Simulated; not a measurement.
# V_F in BaLiF3 (Pm-3m), charge 0, part 2 of 2

How does the lattice of BaLiF3 (Pm-3m) respond to V_F at charge 0, and which states lie at the filling edge? The model is a cell of 80 host atoms with 1 F taken out.

Plane-wave PAW DFT, LDA; relaxation and single points of a defect supercell.

So far: The starting structure; Relaxing the atoms, LDA.

**3. Single point**

Level of this step: plane-wave PAW DFT, LDA; single point of a neutral defect supercell on the structure relaxed with LDA.

This run also reports how far each state near the gap is spread, and the spin density at the nuclei.

q0_M1.point/input.yaml reads:

```yaml
crystal:
  checkpoint: "../q0_M1.relax.run"
  host: checkpoint
basis:
  ecutwfc: 420
  xc_grid: 2
hamiltonian:
  xc: lda
kpoints:
  mp_grid: { grid: [1, 1, 1], shift: [0.25, 0.25, 0.25] }
magnetization:
  spin_polarized: true
  initial_magnetization: 1
  spin_locking: { lock_magnetization: hard }
scf:
  occupations: { method: fixed }
  max_iter: 80
output:
  forces: true
  eigenvalues: true
  charged_corrections:
    epsilon: 2.74
    static_epsilon: 12.77
    defect_position: [0.5, 0.25, 0.75]
  eigenstates: { localisation: true }
  populations: true
  efg: {}
checkpoint:
  write: "../q0_M1.point.run"
  compress: false
  write_wavefunctions: false
  write_every: 100000
```

Started as:

```
> dft run input.yaml --threads 4 --pin off --max-ram 6594MiB --backend cpu --events-out ev --progress --plain --runs-dir out
```

Numbers of over 12 decimals in the logs are rounded to 6 here.

The log of the run:

```text
[...]
Warning: at least one further symmetry operation maps every atom of the structure, as the run holds it, onto an atom to within 3.31e-5 (fractional), and is not used: no operation is sought that the atoms, as the run holds them, miss by more than 2.00e-5, [...]
crystal.checkpoint: the structure is that of <dir>, a `relax` run, at its step 7: its result, under lda at a charge of 0 e; 79 atoms read, 0 with a starting moment; no density is read with it (checkpoint.read); crystal.structure_sha256 for this input is
Ba: output.efg is read without spin–orbit coupling, which moves field gradients at and beside such atoms by some per cent and up to a factor of two; PAW files take it under magnetization.noncollinear and magnetization.spin_orbit
[...]
Crystal: 79 atoms, lattice volume = 940.364 Å³
Basis set: ecut = 420 eV, 18421 PW (Γ), exchange–correlation on 150×150×150 points (8 copies of the dense FFT grid, shifted against one another)
Bands: 348, of which v1, the nominal top of the filled ones, is band 269 counted from 1 (268 counted from 0)
Symmetry: 1 space group operations
[...]
k-points: 1
[...]
Starting moments: Σ|m| = 1 μB on 79 of 79 sites
[...]
SCF iter   1: F=—  HF=-133207.452551 eV  |F-HF|=—  |Δ(HF+E_count)|=         —  Δρ=7.29e-2 (↑7.29e-2 ↓7.19e-2)  dr2=1.79e2  dr2_m=5.61e-2  M=1.000 μB ∫|m|=1.044 μB  β_m=0.30  ethr=3.10e-3  ⟨swp⟩=5.0  Hψ=2558  notcnv=0  defer=154
[...]
SCF iter  12: F=-133156.694787 eV  HF=-133156.694787 eV  |F-HF|=3.78e-9  |Δ(HF+E_count)|=   2.78e-8  Δρ=4.25e-7 (↑4.12e-7 ↓4.25e-7)  dr2=4.36e-9  dr2_m=9.65e-12  M=1.000 μB ∫|m|=1.016 μB  ethr=1.86e-11  ⟨swp⟩=20.0  Hψ=5125  notcnv=0
SCF 1 converged in 12 iterations: F = -133156.694787 eV  dr2 = 4.36e-9
[...]
SCF converged after 12 iterations
Stability checked in part: among states of this total moment the steps that led to this state did not find it unstable. No probe was made; neither looks for a lower state of another moment (fixed_total_moment; see scf.lower_state_search)
Magnetization: 1.0000 μB (269.0000 up, 268.0000 down)
Absolute magnetization: 1.0194 μB (∫|ρ↑−ρ↓|, with the PAW one-centre terms)
[...]
Per-site moments (μB) at R_I (Å): [(0.000751789, 1.133303), (0.000960995, 1.132000), (0.000138812, 0.801398), [... 76 left out ...]
Free energy (F): -133156.694787 eV
[...]
Internal energy: -133156.694787 eV  (E = F + TS)
E sigma→0 (E₀):  -133156.694787 eV
Fermi energy:    11.118199 (↑ 11.118199, ↓ 5.296891) eV
[...]
--- Forces (eV/Å), atoms counted from 1 ---
  atom   1  Ba    -0.00004474    -0.00007794    -0.00004869
  atom   2  Ba    -0.00079065     0.00007558     0.00024202
  [... 5 atoms left out ...]
  atom   8  F     -0.00058157    -0.00005206    -0.00053575
  [... 5 atoms left out ...]
  atom  14  Li    -0.00101360    -0.00004937     0.00005727
  [... 25 atoms left out ...]
  atom  40  F     -0.00058540    -0.00066775    -0.00026622
  [... 8 atoms left out ...]
  atom  49  F     -0.00044572     0.00027012     0.00005378
  [... 3 atoms left out ...]
  atom  53  Li     0.00125566     0.00006486    -0.00028182
  [... 2 atoms left out ...]
  atom  56  F      0.00064106    -0.00028309    -0.00023256
  atom  57  F      0.00013916     0.00080585     0.00037273
  atom  58  F      0.00048657    -0.00041176    -0.00030849
  atom  59  F      0.00030401     0.00011492     0.00064424
  [... 16 atoms left out ...]
  atom  76  F     -0.00057456     0.00037509     0.00040348
  [... 3 atoms left out ...]
  max |Σ_I F_I| component: 3.79e-6 eV/Å
--- PAW observables at the nuclei: V_zz in 10²¹ V/m², potentials from the cell's mean, atoms counted from 1 ---
  [... 14 lines on atoms farther from the defect left out ...]
  atom   8  F  V_zz =    +0.587210   η = 0.7501   by run symmetry: allowed
            electrostatic potential = -741.108937 V   contact ρ = 3084.243560 e/Å³   contact ρ_s (e/Å³): all electrons +0.054481, valence +0.065624
  [... 10 lines on atoms farther from the defect left out ...]
  atom  14  Li V_zz =    +0.052724   η = 0.0073   by run symmetry: allowed
[...]
atom  40  F  V_zz =    +0.587253   η = 0.7502   by run symmetry: allowed
[...]
atom  49  F  V_zz =    +0.587621   η = 0.7705   by run symmetry: allowed
[...]
atom  53  Li V_zz =    +0.052698   η = 0.0081   by run symmetry: allowed
[...]
atom  56  F  V_zz =    +0.587529   η = 0.7703   by run symmetry: allowed
[...]
atom  57  F  V_zz =    +0.586896   η = 0.7498   by run symmetry: allowed
[...]
atom  58  F  V_zz =    +0.587678   η = 0.7699   by run symmetry: allowed
[...]
atom  59  F  V_zz =    +0.586746   η = 0.7503   by run symmetry: allowed
[...]
atom  76  F  V_zz =    +0.587632   η = 0.7703   by run symmetry: allowed
[...]
--- Band table (eV) ---
[...]
--- Löwdin populations: 79 sites ---
  site symbol       q [e]    m [muB]
     0     Ba      8.1492     0.0002
     1     Ba      8.1506     0.0018
  [... 5 atoms left out ...]
     7      F      7.7429     0.0057
  [... 5 atoms left out ...]
    13     Li      2.3809     0.0887
  [... 25 atoms left out ...]
    39      F      7.7429     0.0057
  [... 8 atoms left out ...]
    48      F      7.7427     0.0056
  [... 3 atoms left out ...]
    52     Li      2.3809     0.0887
  [... 2 atoms left out ...]
    55      F      7.7427     0.0056
    56      F      7.7429     0.0057
    57      F      7.7427     0.0056
    58      F      7.7429     0.0057
  [... 16 atoms left out ...]
    75      F      7.7427     0.0056
  [... 3 atoms left out ...]
  spilling = 0.010057 (of n_electrons = 537.000000)
```

Elapsed: 87 s, on 4 threads of Arm Neoverse V1, shared host; peak memory 3.3 GiB; 5.7 min of CPU time.

From eigenstates.tsv, first k-point; energies on the run's zero. The participation number counts the atoms that a state is spread over, of 79; bands count from 0.

```csv
spin,band,energy (eV),occupation,participation,largest share on,share
down,262,5.154,1.00,42.1,F16,0.05
down,263,5.171,1.00,45.2,F45,0.03
down,264,5.189,1.00,44.1,F64,0.05
down,265,5.196,1.00,44.9,F35,0.03
down,266,5.294,1.00,47.7,F25,0.03
down,267,5.297,1.00,48.0,F25,0.03
down,268,11.870,0.00,20.9,Li14,0.09
down,269,12.226,0.00,45.0,Ba51,0.03
down,270,12.476,0.00,39.6,Li14,0.06
down,271,13.481,0.00,30.1,Ba12,0.09
down,272,13.486,0.00,38.0,Ba12,0.06
up,263,5.169,1.00,45.2,F45,0.03
up,264,5.187,1.00,44.1,F64,0.05
up,265,5.195,1.00,44.6,F35,0.04
up,266,5.292,1.00,47.3,F25,0.03
up,267,5.296,1.00,47.7,F25,0.03
up,268,11.118,1.00,11.3,Li14,0.16
up,269,12.199,0.00,45.0,Ba12,0.03
up,270,12.316,0.00,47.0,Ba1,0.04
up,271,13.370,0.00,23.4,Ba12,0.11
up,272,13.401,0.00,28.9,Ba12,0.08
up,273,13.530,0.00,39.5,Ba41,0.05
```

Under LDA at one point at (¼, ¼, ¼), the highest filled state is spin up, spread over 11 of 79 atoms, and the lowest empty one, 0.75 eV above it, is spin down, spread over 21 of 79 atoms.

Löwdin populations of the atoms near the centre, and their excess over far atoms of the same element, which can also hold differences between inequivalent host sites (the log counts sites from 0):

```
atom  distance from the centre (Å)  electrons  excess
Li53                          2.02      2.381   0.064
Li14                          2.02      2.381   0.064
 F57                          2.73      7.743   0.002
 F59                          2.74      7.743   0.002
 F76                          2.74      7.743   0.002
 F58                          2.74      7.743   0.002
 F49                          2.74      7.743   0.002
 F56                          2.74      7.743   0.002
```

The atoms' spheres hold 0.20 of the 1 μB, none over 0.04 μB.

Isotropic hyperfine couplings from the contact spin densities (Fermi contact term with core polarisation, no dipolar part), the largest:

```
atom  isotope  distance from the centre (Å)  contact spin density (e/Å³)  A (MHz)
 F64      19F                          5.50                        0.310    193.3
Ba41    137Ba                          2.76                         2.11    156.5
Ba70    137Ba                          2.76                         2.11    156.5
Ba12    137Ba                          2.77                         1.88    139.5
Ba52    137Ba                          2.75                         1.88    139.4
 F15      19F                          5.49                        0.180    112.1
  F5      19F                          5.49                       0.0675     42.1
 F35      19F                          5.49                       0.0675     42.1
  F8      19F                          2.75                       0.0545     34.0
 F59      19F                          2.74                       0.0545     34.0
```

**4. A variation**

The same structure is run with another model, to see what that does to the forces and levels; the change is named below.

q0_M1.try0/input.yaml reads:

```yaml
crystal:
  lattice:
    - [0.0, 7.77598322, 7.77598322]
    - [7.77598322, 0.0, 7.77598322]
    - [7.77598322, 7.77598322, 0.0]
  atoms:
    - { symbol: Ba, position: [-0.00078796, 0.00010584, 0.00034601] }
    - { symbol: Ba, position: [0.24911792, 0.24979072, 0.25083804] }
[... 5 atom lines left out ...]
    - { symbol: F, position: [0.25001446, 0.25102734, -0.00050675] }
[... 5 atom lines left out ...]
    - { symbol: Li, position: [0.36926654, 0.3800597, 0.88034644] }
[... 25 atom lines left out ...]
    - { symbol: F, position: [0.25002189, 0.49920462, 0.75130672] }
[... 8 atom lines left out ...]
    - { symbol: F, position: [0.4983972, 0.25103839, -0.00054744] }
[... 2 atom lines left out ...]
    - { symbol: Ba, position: [0.75015205, 0.25008321, 0.75037194] }
    - { symbol: Li, position: [0.6291634, 0.12010702, 0.62038413] }
[... 2 atom lines left out ...]
    - { symbol: F, position: [0.50003975, 0.00098302, 0.74940533] }
    - { symbol: F, position: [0.74837923, 0.24917069, 0.50125074] }
    - { symbol: F, position: [0.50003451, 0.2491242, 0.50127772] }
    - { symbol: F, position: [0.74839273, 0.00096033, 0.7494464] }
[... 10 atom lines left out ...]
    - { symbol: Ba, position: [0.49921234, 0.50101498, 0.49943812] }
[... 5 atom lines left out ...]
    - { symbol: F, position: [0.49839524, 0.49916862, 0.75131516] }
[... 2 atom lines left out ...]
    - { symbol: F, position: [0.74891955, 0.50031848, 0.75055877] }
  host:
    repeats: [2, 2, 2]
    atoms:
      - { symbol: Ba, position: [0.0, 0.0, 0.0] }
      - { symbol: Ba, position: [0.5, 0.5, 0.5] }
      # ... 8 more atoms of the perfect host
basis:
  ecutwfc: 420
  xc_grid: 2
hamiltonian:
  xc: pbe
  pseudopotentials: { kind: paw, source: jth }
kpoints:
  mp_grid: { grid: [1, 1, 1], shift: [0.25, 0.25, 0.25] }
magnetization:
  spin_polarized: true
  initial_magnetization: 1
  spin_locking: { lock_magnetization: hard }
scf:
  occupations: { method: fixed }
  max_iter: 80
output:
  forces: true
  eigenvalues: true
  charged_corrections:
    epsilon: 2.74
    static_epsilon: 12.77
    defect_position: [0.5, 0.25, 0.75]
```

The log of the run:

```text
[...]
Warning: basis.ecutwfc = 420 eV is below the records' recommended 1500 eV, and the density's cutoff is lower with it unless basis.ecutrho_ratio is high enough to keep the records' density cutoff: compare with a run at a higher cutoff
Warning: <dir> the checks of this Ba dataset prove no rule for summing its radial tables, as where they were carried onto another mesh than they were made on, and Gregory's rule is taken, under which a leading mesh point left out moves its sums only by what [...]
Warning: <dir> the checks of this Li dataset prove no rule for summing its radial tables, as where they were carried onto another mesh than they were made on, and Gregory's rule is taken, under which a leading mesh point left out moves its sums only by what [...]
Warning: <dir> the checks of this F dataset prove no rule for summing its radial tables, as where they were carried onto another mesh than they were made on, and Gregory's rule is taken, under which a leading mesh point left out moves its sums only by what [...]
[...]
Crystal: 79 atoms, lattice volume = 940.364 Å³
Basis set: ecut = 420 eV, 18421 PW (Γ), exchange–correlation on 150×150×150 points (8 copies of the dense FFT grid, shifted against one another)
Bands: 348, of which v1, the nominal top of the filled ones, is band 269 counted from 1 (268 counted from 0)
Symmetry: 1 space group operations
[...]
k-points: 1
[...]
Starting moments: Σ|m| = 1 μB on 79 of 79 sites
[...]
SCF iter   1: F=—  HF=-136372.937168 eV  |F-HF|=—  |Δ(HF+E_count)|=         —  Δρ=6.11e-2 (↑6.11e-2 ↓6.02e-2)  dr2=1.08e2  dr2_m=6.08e-2  M=1.000 μB ∫|m|=1.054 μB  β_m=0.30  ethr=3.10e-3  ⟨swp⟩=5.0  Hψ=2542  notcnv=0  defer=154
[...]
SCF iter  11: F=-136338.186857 eV  HF=-136338.186857 eV  |F-HF|=1.46e-9  |Δ(HF+E_count)|=   9.22e-8  Δρ=4.31e-7 (↑4.31e-7 ↓4.31e-7)  dr2=5.04e-9  dr2_m=3.19e-11  M=1.000 μB ∫|m|=1.034 μB  ethr=1.86e-11  ⟨swp⟩=13.5  Hψ=4156  notcnv=0
SCF 1 converged in 11 iterations: F = -136338.186857 eV  dr2 = 5.04e-9
[...]
SCF converged after 11 iterations
[...]
Magnetization: 1.0000 μB (269.0000 up, 268.0000 down)
Absolute magnetization: 1.0265 μB (∫|ρ↑−ρ↓|, with the PAW one-centre terms)
[...]
Per-site moments (μB) at R_I (Å): [(0.000464789, 1.133303), (0.000591734, 1.132000), (0.000130654, 0.801398), [... 76 left out ...]
Free energy (F): -136338.186857 eV
[...]
Internal energy: -136338.186857 eV  (E = F + TS)
E sigma→0 (E₀):  -136338.186857 eV
Fermi energy:    11.469109 (↑ 11.469109, ↓ 5.828569) eV
[...]
--- Forces (eV/Å), atoms counted from 1 ---
  atom   1  Ba    -0.00001648    -0.00318913     0.00300211
  atom   2  Ba    -0.00344360    -0.00769875     0.00874169
  [... 5 atoms left out ...]
  atom   8  F     -0.01537208     0.00005632    -0.00736614
  [... 5 atoms left out ...]
  atom  14  Li    -0.18432355     0.00005947     0.00013884
  [... 25 atoms left out ...]
  atom  40  F     -0.01532657    -0.00753476    -0.00019932
  [... 8 atoms left out ...]
  atom  49  F     -0.01458523     0.00723078    -0.00059208
  [... 3 atoms left out ...]
  atom  53  Li     0.18458247    -0.00005144    -0.00047765
  [... 2 atoms left out ...]
  atom  56  F      0.01489469     0.00028641    -0.00721441
  atom  57  F      0.01473027     0.00091291     0.00715207
  atom  58  F      0.01468032    -0.00742312     0.00024439
  atom  59  F      0.01496396     0.00684168     0.00068718
  [... 16 atoms left out ...]
  atom  76  F     -0.01469698    -0.00018083     0.00739561
  [... 3 atoms left out ...]
  max |Σ_I F_I| component: 8.65e-4 eV/Å
--- Band table (eV) ---
[...]
```

It took 57 s on 4 threads; peak memory 4 GiB.

The change under test: hamiltonian.pseudopotentials = {"kind": "paw", "source": "jth"} and hamiltonian.xc = "pbe" (was "lda"). Keys that steer the run, such as step limits, occupations and the start, can differ too, as the input shows.

With another functional, other potentials or another cell content the total energies don't compare. The largest force component is 0.185 eV/Å, against 0.002 at the end of the first run.

**5. What came out**

```
charge                                                                 : 0
total moment                                                           : 1.00 μB, locked in the input
energy gained in the first finished relaxation of this state as set up : 1.12 eV, from the randomly displaced start
largest displacement from the ideal sites                              : 0.08 Å
atoms nearest to the centre                                            : Li 2.02, Li 2.02, F 2.73, F 2.74, F 2.74, F 2.74, F 2.74, F 2.74, F 2.74, F 2.75, Ba 2.75, Ba 2.76, Ba 2.76, Ba 2.77 Å
highest filled state at the first k-point                              : spin up, spread over 11 of 79 atoms
lowest empty state at the first k-point                                : 0.75 eV above it, spin down, spread over 21 of 79 atoms
largest contact hyperfine coupling                                     : 193 MHz (19F, F64)
```

What this shows: At charge 0 the cell relaxes by 1.12 eV from its start (a figure that depends in part on that start) in its first finished relaxation; after the last one (LDA) atoms stand up to 0.08 Å from the ideal sites; at the first k-point the highest filled state is spread over 11 of 79 atoms and the lowest empty one lies 0.75 eV above it. place-levels (LDA) holds charge 0 at 1 μB, and puts (+1/0) at 5.83 eV and (0/−1) at 6.56 eV above the valence top, with a gap of 6.66 eV. The energy fell by 1.124 eV from the randomly displaced start; against the sites as typed, Li53 ends farthest off, by 0.08 Å, once the mean shift is taken out. Limits: one k-point off the zone centre stands for the whole zone; LDA makes the gap too small and tends to spread out bound carriers; spin–orbit coupling, which can matter with heavy atoms, is left out.

[Logs are printed without paths, hosts, clocks, repeated set-up lines and the standing remarks that a program may print on its own settings, such as how far it seeks lower states.]

[Hosts, paths, dates, database ids (printed as entryN), source tags and the programs' standing remarks are cut or masked in the printed files.]

[A defect's name tells the site on which it was built; relaxed atoms can leave that site.]

[For some hosts the program warned that the k-mesh of the response run may be too coarse for force constants and the static dielectric constant; such warnings are not shown here.]
